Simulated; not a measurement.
# CuRhO2 (R-3m): the host for defect calculations, part 2 of 3

Before any defect goes in: CuRhO2 (R-3m) at rest, and how it screens a charge.

Plane-wave PAW DFT, PBEsol; relaxation of the host's cell and atoms; PAW set soft_1 (the session's first sound run).

So far: Set-up; Host cell relaxation. The relaxed cell has a = 3.072, c = 16.915 Å (conventional setting).

### 3. Dielectric tensors of the host

The response to a uniform electric field gives the electronic dielectric tensor.

This step: plane-wave PAW DFPT, PBEsol; dielectric tensors, Born charges and zone-centre modes of the host; PAW set soft_1.

Contents of eps/input.yaml:

```yaml
crystal:
  lattice:
    - [1.5358581323, 0.8867281061, 5.6383860374]
    - [-1.5358581323, 0.8867281061, 5.6383860374]
    - [0.0, -1.7734562123, 5.6383860374]
  atoms:
    - { symbol: Cu, position: [1.0, 0.0, 0.0] }
    - { symbol: Rh, position: [0.5, 0.5, 0.5] }
    - { symbol: O, position: [0.892355409, 0.892355409, 0.892355409] }
    - { symbol: O, position: [0.107644591, 0.107644591, 0.107644591] }
basis:
  ecutwfc: 420
hamiltonian:
  xc: pbesol
  pseudopotentials: { kind: paw, paw: { folder: soft_1 }, xc_functional: pbe }
kpoints:
  mp_grid: { grid: [9, 9, 9] }
scf:
  occupations: { method: fixed }
  max_iter: 100
phonons:
  method: dfpt
  dielectric: true
  rigid_motions: translations
```

The run is started by

```
$ dft run input.yaml --threads 8 --pin off --max-ram 15073MiB --backend cpu --events-out ev --progress --plain --runs-dir out
```

Numbers of over 12 decimals in the logs are rounded to 6 here.

Log:

```text
[...]
Crystal: 4 atoms, lattice volume = 46.073 Å³
Basis set: ecut = 420 eV, 883 PW (Γ), exchange–correlation on 80×80×80 points (8 copies of the dense FFT grid, shifted against one another)
Bands: 29, of which v1, the nominal top of the filled ones, is band 24 counted from 1 (23 counted from 0)
Symmetry: 12 space group operations
k-points: 205 of 729 (irreducible under 2 space group operations, time reversal used)
[...]
SCF iter   1: F=—  HF=-14048.650694 eV  |F-HF|=—  |Δ(HF+E_count)|=         —  Δρ=1.46e-1  dr2=1.45e1  ethr=3.10e-3  ⟨swp⟩=4.0  Hψ=18604  notcnv=0  defer=344
[...]
SCF iter  17: F=-14046.739585 eV  HF=-14046.739585 eV  |F-HF|=1.27e-11  |Δ(HF+E_count)|=  6.55e-11  Δρ=2.73e-7  dr2=2.06e-11  ethr=1.00e-12  ⟨swp⟩=10.6  Hψ=32969  notcnv=0
SCF 1 converged in 17 iterations: F = -14046.739585 eV  dr2 = 2.06e-11
[...]
NSCF: frozen V_eff on 10 k-points
DFPT response loops at Γ: preconditioner auto → Resta (q_TF=auto, 2.747 Å⁻¹)  ε∞=9.3 (no band partly filled); β = 1.00, the filter's whole step (`scf.mixing.beta` (0.50) is not read by the response loops at its default; [...]
── the response to a field inside a basis, on 10×10×10 k-points: an SCF that follows is theirs, and a resumed run solves both again ──
Bands: 25, of which v1, the nominal top of the filled ones, is band 24 counted from 1 (23 counted from 0)
k-points: 110 of 1000
[...]
Eigensolver: Dense (110 Hₖ)
SCF iter   1: F=—  HF=-14046.725719 eV  |F-HF|=—  |Δ(HF+E_count)|=         —  Δρ=4.98e-4  dr2=2.37e-5  ethr=1.00e-1
[...]
SCF iter   5: F=-14046.725727 eV  HF=-14046.725727 eV  |F-HF|=4.77e-9  |Δ(HF+E_count)|=   3.52e-6  Δρ=2.36e-5  dr2=9.61e-8  ethr=4.76e-8
SCF 1 converged in 5 iterations: F = -14046.725727 eV  dr2 = 9.61e-8
[...]
SCF converged after 17 iterations
Free energy (F): -14046.739585 eV
[...]
Internal energy: -14046.739585 eV  (E = F + TS)
E sigma→0 (E₀):  -14046.739585 eV
Fermi energy:    12.571945 eV
[...]
--- Band table (eV; the first three rows and the last of 205) ---
[...]
[... further k-points left out ...]
--- Phonons (Γ-DFPT): 6 representative perturbations + reference, on 205 of 729 k-points (Σ response iterations 22) ---
  k mesh reduced under 2 symmetry operations, with k and −k counted as one. Each operation leaves every solved perturbation unchanged. A smaller set is not considered because the run solves the response to a homogeneous field
  ASR residual: 2.393e-4 → 0.000e0 eV/Å²; symmetrization residual: 6.270e-6 eV/Å²
  ASR residual per site (eV/Å²): 2.39e-4 8.17e-5 2.05e-5 2.05e-5
  Γ frequencies (cm⁻¹): 0.00 0.00 0.00 137.60 137.60 317.39 481.25 481.25 580.71 580.71 645.69 684.57
  ε∞ (high-frequency dielectric tensor):
       12.555924    -0.000000     0.000000
       -0.000000    12.555924     0.000000
        0.000000     0.000000    11.174585
  ε⁰ (static dielectric tensor: ions relaxed, cell fixed):
       14.324105    -0.000000     0.000000
       -0.000000    14.324105     0.000000
        0.000000     0.000000    11.773172
  ε⁰ − ε∞ (ionic part):
        1.768181    -0.000000     0.000000
       -0.000000     1.768181     0.000000
        0.000000     0.000000     0.598587
  softest optical mode at Γ: 137.60 cm⁻¹; the repairs (sum rule, projections) moved no ω² at Γ by more than (1.52 cm⁻¹)²
  Born effective charges Z* (e; rows j = field, columns β = displacement):
    site 0:
         0.27041   -0.00000    0.00000
        -0.00000    0.27041   -0.00000
         0.00000   -0.00000    1.42553
    site 1:
         3.42619   -0.00000    0.00000
        -0.00000    3.42619    0.00000
         0.00000    0.00000    1.20660
    site 2:
        -1.84830    0.00000   -0.00000
         0.00000   -1.84830   -0.00000
        -0.00000   -0.00000   -1.31607
    site 3:
        -1.84830    0.00000   -0.00000
         0.00000   -1.84830   -0.00000
        -0.00000   -0.00000   -1.31607
  Z* charge neutrality: 2.041e-3 e pre-enforcement
  solved inside a basis spanned on kpoints, on 10×10×10 k-points, its susceptibility summed on 14×14×14: ε∞ is read to err by 3.7e-2, Z* by 2.2e-2 e (field_mesh: kpoints solves on kpoints); Z* is corrected for what the basis lacks
  optical modes at Γ without the LO–TO term, one row a degenerate level:
      ω (cm⁻¹)  modes    IR ((D/Å)²/amu)
        137.60      2             0.0440
        317.39      1             0.0001
        481.25      2             0.0000
        580.71      2            24.9774
        645.69      1             0.0000
        684.57      1             6.0594
  optical modes at Γ + LO–TO along q̂ = [1.0000, 0.0000, 0.0000]:
      ω (cm⁻¹)  modes    IR ((D/Å)²/amu)
        137.60      1             0.0220
        137.86      1             0.0168
        317.39      1             0.0001
        481.25      2             0.0000
        580.71      1            12.4887
        619.10      1            12.4939
        645.69      1             0.0000
        684.57      1             6.0594
  optical modes at Γ + LO–TO along q̂ = [0.0000, 1.0000, 0.0000]:
      ω (cm⁻¹)  modes    IR ((D/Å)²/amu)
        137.60      1             0.0220
        137.86      1             0.0168
        317.39      1             0.0001
        481.25      2             0.0000
        580.71      1            12.4887
        619.10      1            12.4939
        645.69      1             0.0000
        684.57      1             6.0594
  optical modes at Γ + LO–TO along q̂ = [0.0000, 0.0000, 1.0000]:
      ω (cm⁻¹)  modes    IR ((D/Å)²/amu)
        137.60      2             0.0440
        317.39      1             0.0001
        481.25      2             0.0000
        580.71      2            24.9774
        645.69      1             0.0000
        702.67      1             6.0594
```

Wall time 32 s (8 threads of AMD EPYC 9B45 (Zen 5), shared host); peak memory 1.5 GiB.

The column dr2 measures how far the density is from self-consistency, as an energy; F and HF (Harris–Foulkes) agree once it is small.

Electronic dielectric tensor:

```
12.56  0.00  0.00
 0.00 12.56  0.00
 0.00  0.00 11.17
```

Static dielectric tensor:

```
14.32  0.00  0.00
 0.00 14.32  0.00
 0.00  0.00 11.77
```

The principal values of the electronic dielectric tensor are 11.17, 12.56 and 12.56. The principal values of the static dielectric tensor are 11.77, 14.32 and 14.32.

### 4. Primitive cell on a dense mesh

A dense mesh gives the host's converged energy, against which the supercell's sampling is tested.

This step: plane-wave PAW DFT, PBEsol; single point of the host's primitive cell on a dense mesh; PAW set soft_1.

dense/input.yaml, as its differences from eps/input.yaml of step 3:

```diff
@@ -12,2 +12,3 @@
   ecutwfc: 420
+  xc_grid: 2
 hamiltonian:
@@ -16,9 +17,5 @@
 kpoints:
-  mp_grid: { grid: [9, 9, 9] }
+  mp_grid: { grid: [10, 10, 10] }
 scf:
-  occupations: { method: fixed }
-  max_iter: 100
-phonons:
-  method: dfpt
-  dielectric: true
-  rigid_motions: translations
+  occupations: { method: fermi_dirac, width: 0.01 }
+  max_iter: 80
```

Log:

```text
[...]
Crystal: 4 atoms, lattice volume = 46.073 Å³
Basis set: ecut = 420 eV, 883 PW (Γ), FFT grids on a1−a3, a2−a3, a3, exchange–correlation on 48×48×80 points (8 copies of the dense FFT grid, shifted against one another)
Bands: 28, of which v1, the nominal top of the filled ones, is band 24 counted from 1 (23 counted from 0)
Symmetry: 12 space group operations
[...]
k-points: 116 of 1000
[...]
SCF iter   1: F=—  HF=-14048.648560 eV  |F-HF|=—  |Δ(HF+E_count)|=         —  Δρ=1.46e-1  dr2=1.46e1  ethr=3.10e-3  ⟨swp⟩=5.3  Hψ=11276  notcnv=0
[...]
SCF iter  10: F=-14046.739618 eV  HF=-14046.739618 eV  |F-HF|=2.43e-8  |Δ(HF+E_count)|=   8.64e-8  Δρ=7.29e-6  dr2=2.65e-8  ethr=2.08e-10  ⟨swp⟩=2.1  Hψ=6536  notcnv=0
SCF 1 converged in 10 iterations: F = -14046.739618 eV  dr2 = 2.65e-8
[...]
SCF converged after 10 iterations
Free energy (F): -14046.739618 eV
[...]
Internal energy: -14046.739618 eV  (E = F + TS)
E sigma→0 (E₀):  -14046.739618 eV
Fermi energy:    12.943909 eV
[...]
```

Run time: 0.53 s. Hardware: 8 threads; peak memory 0.51 GiB.

### 5. Self-consistent run

This step: plane-wave PAW DFT, PBEsol; single point of the defect-free supercell, a test of its k-points; PAW set soft_1.

System of this step: CuRhO2 (R-3m). It takes space group R-3m (No. 166, trigonal). The conventional cell has a = 3.072 Å, b = 3.072 Å, c = 16.915 Å, α = 90.00°, β = 90.00°, γ = 120.00°. Nearest to Cu lie 2 O at 1.82 Å. Rh has 6 O at 2.04 Å nearest. Nearest to O lie 1 Cu at 1.82 Å and 3 Rh at 2.04 Å. Farther neighbours and most contacts between anions are not listed.

Contents of pristine.sampling/input.yaml:

```yaml
crystal:
  lattice:
    - [-3.0717162646, 5.3203686368, 0.0]
    - [-9.2151487939, 0.0, 0.0]
    - [-1.5358581323, 0.8867281061, 5.6383860374]
  atoms:
    - { symbol: Cu, position: [0.0, 0.0, 0.0] }
    - { symbol: Rh, position: [0.25, 0.1666666667, 0.5] }
    - { symbol: O, position: [0.0538222955, 0.0358815303, 0.6770662269] }
    - { symbol: O, position: [0.4461777045, 0.297451803, 0.3229337731] }
    - { symbol: Cu, position: [0.0, 0.3333333333, 0.0] }
    - { symbol: Rh, position: [0.25, 0.5, 0.5] }
    - { symbol: O, position: [0.0538222955, 0.3692148637, 0.6770662269] }
    - { symbol: O, position: [0.4461777045, 0.6307851363, 0.3229337731] }
    - { symbol: Cu, position: [0.0, 0.6666666667, 0.0] }
    - { symbol: Rh, position: [0.25, 0.8333333333, 0.5] }
    - { symbol: O, position: [0.0538222955, 0.702548197, 0.6770662269] }
    - { symbol: O, position: [0.4461777045, 0.9641184697, 0.3229337731] }
    - { symbol: Cu, position: [0.5, 0.0, 0.0] }
    - { symbol: Rh, position: [0.75, 0.1666666667, 0.5] }
    - { symbol: O, position: [0.5538222955, 0.0358815303, 0.6770662269] }
    - { symbol: O, position: [0.9461777045, 0.297451803, 0.3229337731] }
    - { symbol: Cu, position: [0.5, 0.3333333333, 0.0] }
    - { symbol: Rh, position: [0.75, 0.5, 0.5] }
    - { symbol: O, position: [0.5538222955, 0.3692148637, 0.6770662269] }
    - { symbol: O, position: [0.9461777045, 0.6307851363, 0.3229337731] }
    - { symbol: Cu, position: [0.5, 0.6666666667, 0.0] }
    - { symbol: Rh, position: [0.75, 0.8333333333, 0.5] }
    - { symbol: O, position: [0.5538222955, 0.702548197, 0.6770662269] }
    - { symbol: O, position: [0.9461777045, 0.9641184697, 0.3229337731] }
basis:
  ecutwfc: 420
  xc_grid: 2
hamiltonian:
  xc: pbesol
  pseudopotentials: { kind: paw, paw: { folder: soft_1 }, xc_functional: pbe }
kpoints:
  mp_grid: { grid: [1, 1, 1], shift: [0.25, 0.25, 0.25] }
scf:
  occupations: { method: fermi_dirac, width: 0.01 }
  max_iter: 80
```

Log:

```text
[...]
Crystal: 24 atoms, lattice volume = 276.439 Å³
Basis set: ecut = 420 eV, 5395 PW (Γ), exchange–correlation on 90×128×80 points (8 copies of the dense FFT grid, shifted against one another)
Bands: 168, of which v1, the nominal top of the filled ones, is band 144 counted from 1 (143 counted from 0)
Symmetry: 12 space group operations
[...]
k-points: 1
[...]
SCF iter   1: F=—  HF=-84292.366056 eV  |F-HF|=—  |Δ(HF+E_count)|=         —  Δρ=1.46e-1  dr2=8.44e1  ethr=3.10e-3  ⟨swp⟩=5.0  Hψ=514  notcnv=0  defer=4
[...]
SCF iter  11: F=-84280.558447 eV  HF=-84280.558447 eV  |F-HF|=9.60e-10  |Δ(HF+E_count)|=   5.15e-8  Δρ=2.51e-6  dr2=1.57e-8  ethr=9.60e-11  ⟨swp⟩=2.0  Hψ=314  notcnv=0
SCF 1 converged in 11 iterations: F = -84280.558447 eV  dr2 = 1.57e-8
[...]
SCF converged after 11 iterations
Free energy (F): -84280.558447 eV
[...]
Internal energy: -84280.558447 eV  (E = F + TS)
E sigma→0 (E₀):  -84280.558447 eV
Fermi energy:    13.052329 eV
[...]
```

Wall time 0.52 s (8 threads); peak memory 0.63 GiB.

Numbers from this step:

| Item | Value |
| --- | --- |
| energy over dense mesh | -0.005031 eV/atom |

### 6. Defect free supercell relaxed from its symmetric sites

This cell, the one that will hold the defects, is built from the relaxed host. Its coarser k-points can move the atoms a little, so it is relaxed from the symmetric sites, as the reference for the test of stability.

This step: plane-wave PAW DFT, PBEsol; relaxation of the defect-free supercell from its symmetric sites; PAW set soft_1.

pristine.symmetric/input.yaml, as its differences from pristine.sampling/input.yaml of step 5:

```diff
@@ -41 +41,12 @@
   max_iter: 80
+output:
+  forces: true
+relax:
+  f_tol: 0.01
+  max_steps: 60
+  escape_saddle: false
+checkpoint:
+  write: "../pristine.symmetric.run"
+  compress: false
+  write_wavefunctions: false
+  write_every: 100000
```

Log:

```text
[...]
Crystal: 24 atoms, lattice volume = 276.439 Å³
Basis set: ecut = 420 eV, 5395 PW (Γ), exchange–correlation on 90×128×80 points (8 copies of the dense FFT grid, shifted against one another)
Bands: 173, of which v1, the nominal top of the filled ones, is band 144 counted from 1 (143 counted from 0)
Symmetry: 12 space group operations
[...]
k-points: 1
[...]
SCF iter   1: F=—  HF=-84292.366250 eV  |F-HF|=—  |Δ(HF+E_count)|=         —  Δρ=1.46e-1  dr2=8.44e1  ethr=3.10e-3  ⟨swp⟩=5.0  Hψ=538  notcnv=0  defer=7
[...]
SCF iter  10: F=-84280.558447 eV  HF=-84280.558447 eV  |F-HF|=1.99e-7  |Δ(HF+E_count)|=   3.49e-6  Δρ=8.13e-6  dr2=2.99e-7  ethr=8.68e-10  ⟨swp⟩=3.0  Hψ=553  notcnv=0
SCF 1 converged in 10 iterations: F = -84280.558447 eV  dr2 = 2.99e-7
[...]
relax step   1: F+E_penalty+E_count = -84280.55844713 eV  Δ(F+E_penalty+E_count) = +0.000e0 eV  max|allowed force component| = 6.245e-2 eV/Å  Δτ_max = 0.0000 Å  (10 SCF iters, dr2 threshold 2.50e-6 eV, accepted)
[...]
relax step   2: F+E_penalty+E_count = -84280.55993186 eV  Δ(F+E_penalty+E_count) = -1.485e-3 eV  max|allowed force component| = 2.954e-2 eV/Å  Δτ_max = 0.0025 Å  (5 SCF iters, dr2 threshold 2.44e-7 eV, accepted)
SCF iter   1: F=—  HF=-84280.560658 eV  |F-HF|=—  |Δ(HF+E_count)|=         —  Δρ=3.01e-4  dr2=8.93e-5  ethr=2.35e-7  ⟨swp⟩=2.0  Hψ=344  notcnv=0  defer=25
[...]
SCF iter   6: F=-84280.560390 eV  HF=-84280.560390 eV  |F-HF|=4.37e-9  |Δ(HF+E_count)|=   2.04e-8  Δρ=2.38e-6  dr2=1.79e-8  ethr=3.47e-11  ⟨swp⟩=3.0  Hψ=459  notcnv=0
SCF 3 converged in 6 iterations: F = -84280.560390 eV  dr2 = 1.79e-8
relax step   3: F+E_penalty+E_count = -84280.56039020 eV  Δ(F+E_penalty+E_count) = -4.583e-4 eV  max|allowed force component| = 1.987e-3 eV/Å  Δτ_max = 0.0023 Å  (6 SCF iters, accepted)
SCF converged after 6 iterations
Free energy (F): -84280.560390 eV
[...]
Internal energy: -84280.560390 eV  (E = F + TS)
E sigma→0 (E₀):  -84280.560390 eV
Fermi energy:    13.052801 eV
[...]
--- Forces (eV/Å), atoms counted from 1 ---
  atom   1  Cu     0.00000000     0.00000000     0.00000000
  atom   2  Rh    -0.00000000     0.00000000     0.00000000
  atom   3  O      0.00025463    -0.00015062     0.00198696
  atom   4  O     -0.00025463     0.00015062    -0.00198696
  atom   5  Cu    -0.00000000    -0.00000000     0.00000000
  atom   6  Rh    -0.00000000     0.00000000     0.00000000
  atom   7  O      0.00025463    -0.00015062     0.00198696
  atom   8  O     -0.00025463     0.00015062    -0.00198696
  atom   9  Cu    -0.00000000     0.00000000     0.00000000
  atom  10  Rh    -0.00000000    -0.00000000     0.00000000
  atom  11  O      0.00025463    -0.00015062     0.00198696
  atom  12  O     -0.00025463     0.00015062    -0.00198696
  atom  13  Cu     0.00000000     0.00000000     0.00000000
  atom  14  Rh     0.00000000     0.00000000     0.00000000
  atom  15  O      0.00025463    -0.00015062     0.00198696
  atom  16  O     -0.00025463     0.00015062    -0.00198696
  atom  17  Cu     0.00000000    -0.00000000     0.00000000
  atom  18  Rh     0.00000000     0.00000000     0.00000000
  atom  19  O      0.00025463    -0.00015062     0.00198696
  atom  20  O     -0.00025463     0.00015062    -0.00198696
  atom  21  Cu     0.00000000     0.00000000     0.00000000
  atom  22  Rh     0.00000000    -0.00000000     0.00000000
  atom  23  O      0.00025463    -0.00015062     0.00198696
  atom  24  O     -0.00025463     0.00015062    -0.00198696
  max |Σ_I F_I| component: 4.34e-19 eV/Å
--- Relaxed structure (3 steps of the walk, 3 accepted, 0 SCFs on fresh bases) ---
  F+E_penalty+E_count = -84280.56039020 eV   max|allowed force component| = 1.987e-3 eV/Å
  atoms:
    - { symbol: Cu, position: [0, 0, 0] }
    - { symbol: Rh, position: [0.25, 0.166667, 0.5] }
    - { symbol: O, position: [0.053922, 0.036324, 0.677244] }
    - { symbol: O, position: [0.446078, 0.297009, 0.322756] }
    - { symbol: Cu, position: [0, 0.333333, 0] }
    - { symbol: Rh, position: [0.25, 0.500000, 0.5] }
    - { symbol: O, position: [0.053922, 0.369658, 0.677244] }
    - { symbol: O, position: [0.446078, 0.630342, 0.322756] }
    - { symbol: Cu, position: [0, 0.666667, 0] }
    - { symbol: Rh, position: [0.25, 0.833333, 0.5] }
    - { symbol: O, position: [0.053922, 0.702991, 0.677244] }
    - { symbol: O, position: [0.446078, 0.963676, 0.322756] }
    - { symbol: Cu, position: [0.5, 0, 0] }
    - { symbol: Rh, position: [0.75, 0.166667, 0.5] }
    - { symbol: O, position: [0.553922, 0.036324, 0.677244] }
    - { symbol: O, position: [0.946078, 0.297009, 0.322756] }
    - { symbol: Cu, position: [0.5, 0.333333, 0] }
    - { symbol: Rh, position: [0.75, 0.500000, 0.5] }
    - { symbol: O, position: [0.553922, 0.369658, 0.677244] }
    - { symbol: O, position: [0.946078, 0.630342, 0.322756] }
    - { symbol: Cu, position: [0.5, 0.666667, 0] }
    - { symbol: Rh, position: [0.75, 0.833333, 0.5] }
    - { symbol: O, position: [0.553922, 0.702991, 0.677244] }
    - { symbol: O, position: [0.946078, 0.963676, 0.322756] }
```

It took 1.1 s on 8 threads; peak memory 0.67 GiB.

No atom moved by 0.005 Å in the relaxation.

(Part 2 of 3 ends here.)

[Logs are printed without paths, hosts, clocks, repeated set-up lines and the standing remarks that a program may print on its own settings, such as how far it seeks lower states.]

[Hosts, paths, dates, database ids (printed as entryN), source tags and the programs' standing remarks are cut or masked in the printed files.]

[Runs of the host that timed out are not shown.]

[For some hosts the program warned that the k-mesh of the response run may be too coarse for force constants and the static dielectric constant; such warnings are not always shown.]
